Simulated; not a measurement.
# Constrained screening of the on-site repulsion U and Hund's J in cubic AgTaO₃

## What is wanted

The valence band of silver tantalate is built from silver 4d and oxygen 2p states. A model of interacting holes in this band needs the repulsion $U$ of two charges in one silver d shell and the Hund exchange $J$. Both must be screened by every electronic transition that the model does not itself contain. The question is whether they can be had from the bare values and one dielectric constant, or whether the dependence of screening on wavenumber has to be followed. The phase treated is the cubic perovskite, the high-temperature form of this compound.

| quantity | symbol | value | unit | origin |
| --- | --- | --- | --- | --- |
| volume of the cell | $V$ | 63.97 | Å³ | from the cell |
| valence electrons in the cell: 1 Ta × 5 + 1 Ag × 1 + 3 O × 6 (filled d shells not counted) | $N$ | 24 | – | counted from the periodic table |
| bare on-site repulsion, mean over the orbitals of the metal shell | $V_0$ | 18.77 | eV | computed [1] |
| bare Hund exchange | $J_0$ | 0.717 | eV | computed [1] |
| long-wave limit of the constrained inverse dielectric function | $\varepsilon_r^{-1}(0)$ | 0.138 | – | computed [1] |

[1] Computed: unnamed code, constrained RPA on LDA, plane waves, PAW.

Constants: $\hbar^2/2m_0$ = 3.81 eV Å²; $e^2/4\pi\varepsilon_0$ = 14.4 eV Å; $a_B$ = 0.52918 Å.

The bare integrals and $\varepsilon_r^{-1}(0)$ come from a constrained random-phase calculation (constrained RPA), which also supplies the reference values of $U$ and $J$. The comparison therefore tests only how the screening is carried from long waves to the size of an orbital.

## The model

The starting point is

$$U=\langle\phi\phi|\varepsilon_r^{-1}v|\phi\phi\rangle ,$$

where $v$ is the Coulomb interaction and $\varepsilon_r$ leaves out transitions inside the target bands, here Ag d and O p. In the full calculation these bands are completely filled, so there are no transitions inside them to leave out. The screening is that of an insulator, with a finite long-wave limit.

The first approximation replaces the orbital density by a Gaussian with $|f(q)|^2=e^{-\sigma^2q^2}$. The bare repulsion is then

$$V_0=\frac{2}{\pi}\frac{e^2}{4\pi\varepsilon_0}\int_0^\infty |f|^2\,dq=\frac{e^2/4\pi\varepsilon_0}{\sqrt\pi\,\sigma}.$$

The second treats the crystal as homogeneous, so that $\varepsilon_r^{-1}(q)$ simply enters the integrand. The third is a single-pole form for the dielectric function:

$$\varepsilon(q)=1+\left[\frac{1}{\varepsilon_r(0)-1}+\frac{q^2}{q_{TF}^2}+\left(\frac{\hbar^2q^2/2m_0}{\hbar\omega_p}\right)^2\right]^{-1}.$$

It has the given long-wave limit and tends to one at large $q$, as for free electrons. Dividing $V_0$ by $\varepsilon_r(0)$ amounts to using the long-wave screening at every $q$.

## Working: the repulsion U

The electron density and the free-electron plasma energy are

$$n=\frac{N}{V}=\frac{24}{63.97\ \text{Å}^3}=0.3752\ \text{Å}^{-3},$$

$$\hbar\omega_p=\sqrt{8\pi n\,\frac{e^2}{4\pi\varepsilon_0}\,\frac{\hbar^2}{2m_0}}=\sqrt{9.430\times14.4\times3.81}\ \text{eV}=22.75\ \text{eV}.$$

The bare repulsion fixes the width of the orbital:

$$\sigma=\frac{14.4\ \text{eV Å}}{\sqrt\pi\times18.77\ \text{eV}}=0.4328\ \text{Å}.$$

The long-wave dielectric constant and the simple division follow:

$$\varepsilon_r(0)=\frac{1}{0.138}=7.25,\qquad U^{(0)}=18.77\ \text{eV}\times0.138=2.59\ \text{eV}.$$

The Thomas–Fermi wavenumber is

$$q_{TF}=\sqrt{\frac{4(3\pi^2n)^{1/3}}{\pi a_B}}=\sqrt{\frac{4\times11.11^{1/3}}{1.662}}\ \text{Å}^{-1}=2.317\ \text{Å}^{-1}.$$

The screened integral is done by the midpoint rule. The range up to 6 Å⁻¹ is cut into intervals of 0.5 Å⁻¹, and the form factor and $1/\varepsilon(q)$ are evaluated at each centre and multiplied.

form factor and single-pole inverse dielectric function at the centres of intervals of 0.5 1/Å (from the two formulas):

| q (1/Å) | exp(−σ²q²) | 1/ε(q) | product |
| --- | --- | --- | --- |
| 0.25 | 0.988 | 0.147 | 0.145 |
| 0.75 | 0.900 | 0.215 | 0.193 |
| 1.25 | 0.746 | 0.342 | 0.255 |
| 1.75 | 0.563 | 0.498 | 0.281 |
| 2.25 | 0.387 | 0.646 | 0.250 |
| 2.75 | 0.243 | 0.760 | 0.184 |
| 3.25 | 0.138 | 0.840 | 0.116 |
| 3.75 | 0.0718 | 0.893 | 0.0641 |
| 4.25 | 0.0339 | 0.927 | 0.0315 |
| 4.75 | 0.0146 | 0.949 | 0.0139 |
| 5.25 | 0.00573 | 0.964 | 0.00552 |
| 5.75 | 0.00204 | 0.974 | 0.00199 |

The last column adds up to 1.54, so that

$$U^{(1)}=\frac{2\times14.4\ \text{eV Å}}{\pi}\times1.54\times0.5\ \text{Å}^{-1}=7.06\ \text{eV}.$$

Adding the form-factor column in the same way returns $V_0$ within rounding, so the coarse grid does no harm.

## Working: Hund's J

$J$ is the self-interaction of the overlap density of two different d orbitals. Because the orbitals are orthogonal, this density has no net charge and its form factor vanishes at $q=0$. The long waves, which are screened most strongly, therefore drop out.

For a multipole of order $l$ with Gaussian fall-off, $|f|^2\propto q^{2l}e^{-\sigma^2q^2}$, which peaks at $q=\sqrt l/\sigma$. The unit of this scale is

$$q_J=\frac1\sigma=\frac{1}{0.4328\ \text{Å}}=2.31\ \text{Å}^{-1}.$$

Two d orbitals on one site have equal parity, so $l=1$ is absent and $l=2$ and $l=4$ remain. The estimate takes the upper end, $2q_J$:

$$J^{(1)}=\frac{J_0}{\varepsilon(2q_J)}=\frac{0.717\ \text{eV}}{1+1/(4.136+12.78)}=0.68\ \text{eV}.$$

Here 4.136 is the sum of the first two terms in the bracket of $\varepsilon(q)$, and 12.78 is the third, $(81.32/22.75)^2$.

| step | symbol | value | unit |
| --- | --- | --- | --- |
| valence-electron density | $n$ | 0.3752 | 1/Å³ |
| free-electron plasma energy | $\hbar\omega_p$ | 22.75 | eV |
| width parameter of the orbital | $\sigma$ | 0.4328 | Å |
| long-wave dielectric constant | $\varepsilon_r(0)$ | 7.25 | – |
| simple division | $U^{(0)}$ | 2.59 | eV |
| Thomas-Fermi wavenumber | $q_{TF}$ | 2.317 | 1/Å |
| sum of the products | $\sum$ | 1.54 | – |
| homogeneous model | $U^{(1)}$ | 7.06 | eV |
| wavenumber at which q²exp(−σ²q²) peaks | $q_J$ | 2.31 | 1/Å |
| J screened by the model at twice that wavenumber | $J^{(1)}$ | 0.68 | eV |

| quantity | by hand | reference | unit | hand value less reference |
| --- | --- | --- | --- | --- |
| simple division, against the constrained-RPA U | 2.59 | 6.23 (a) | eV | −3.64 (−58 %) |
| homogeneous model, against the same | 7.06 | 6.23 (a) | eV | +0.830 (+13.3 %) |
| J, against the constrained-RPA J | 0.68 | 0.55 (a) | eV | +0.130 (+24 %) |

(a) Full calculation, as in [1].

## The answer and its doubt

Constrained screening reduces the repulsion to about one third of its bare value, from 18.77 to 6.23 eV in the full calculation. $J$ keeps about three quarters, 0.55 of 0.717 eV. One dielectric constant is therefore not enough for the two parameters: the dependence of screening on wavenumber has to be followed. For the hole model, the constrained-RPA pair is the one to use.

**Simple division** misses $U$ by 58 % on the low side and should not be used. The table shows why: most of the integral comes from wavenumbers between about 1 and 3 Å⁻¹, where $1/\varepsilon$ is already well above its long-wave value.

**The homogeneous model** is 0.83 eV too high. One cause lies in the electron count, which omits the ten silver 4d electrons although they belong to the valence band. Including them raises $n$ by about 40 %, and the table reworked with that density gives a $U^{(1)}$ lower by roughly 5 %, or 0.4 eV. This accounts for about half the miss. The rest can be argued from the crystal's unevenness: the d orbital sits where the electron density and the polarisability are far above the cell's mean.

**For J**, the error of 24 % flatters the model. The full calculation lowers $J_0$ by 0.17 eV, the model by only 0.04 eV. Part of the miss comes from the choice of $2q_J$, which is the peak for $l=4$ only. The quadrupole peaks near 3.3 Å⁻¹, where the table gives $1/\varepsilon$ of about 0.84; if $l=2$ stood alone, $J$ would be 0.717 × 0.84 = 0.60 eV. But $J$ contains both multipoles, so with each screened at its own peak the model gives a value between 0.60 and 0.68 eV. The choice of wavenumber then explains less than 0.08 eV of the 0.13 eV. How much less depends on the weights of the two multipoles, which the tables do not give. The silver 4d electrons left out of $n$ act in the same direction, since a higher density strengthens the model's screening. The explanation of the weak screening stands, but the single wavenumber was set too high.

The reference has a doubt of its own. LDA gaps of oxides are too small, which tends to make the screening too strong and the computed $U$ too low. The hand model is not very sensitive to its long-wave input: since $\varepsilon_r(0)$ matters mainly in the first few rows of the table, lowering it by 10 % would raise $U^{(1)}$ by only about 2 %.

The values hold for a model that keeps both Ag d and O p, with these orbitals and this energy window. They also belong to a cell that was relaxed by calculation and taken from a database, not to a measured one; how far $U$ and $J$ shift with the cell volume is not examined here. They are static values: $U$ rises towards $V_0$ above the plasmon energy.

## What would do better

A constrained RPA calculation on quasiparticle bands with a corrected gap would remove the main doubt in the reference. On the experimental side, a silver Auger spectrum gives the repulsion of two d holes. That energy also contains the motion of the holes through the target bands, so it should be compared with the solved hole model and not with $U$ directly.

Within the hand model, the limiting input for $U$ is the electron density $n$ that the orbital sees. It enters through $q_{TF}\propto n^{1/6}$ and $\hbar\omega_p\propto n^{1/2}$, and the reworked table shows the net effect to be weak: 10 % more density lowers $U^{(1)}$ by between 1 and 2 %. It takes slightly more than twice the tabulated density to bring the model down to the computed $U$.

The run (SCF and constrained RPA, LDA, TaAgO3, 5 atoms, k-mesh 6×6×6, cutoff 420 eV, screening k-mesh 4×4×4) took 3.2 min on 4 threads of Arm Neoverse V1, shared host.

[Starting structures of one or more of these runs were taken from the Materials Project.]
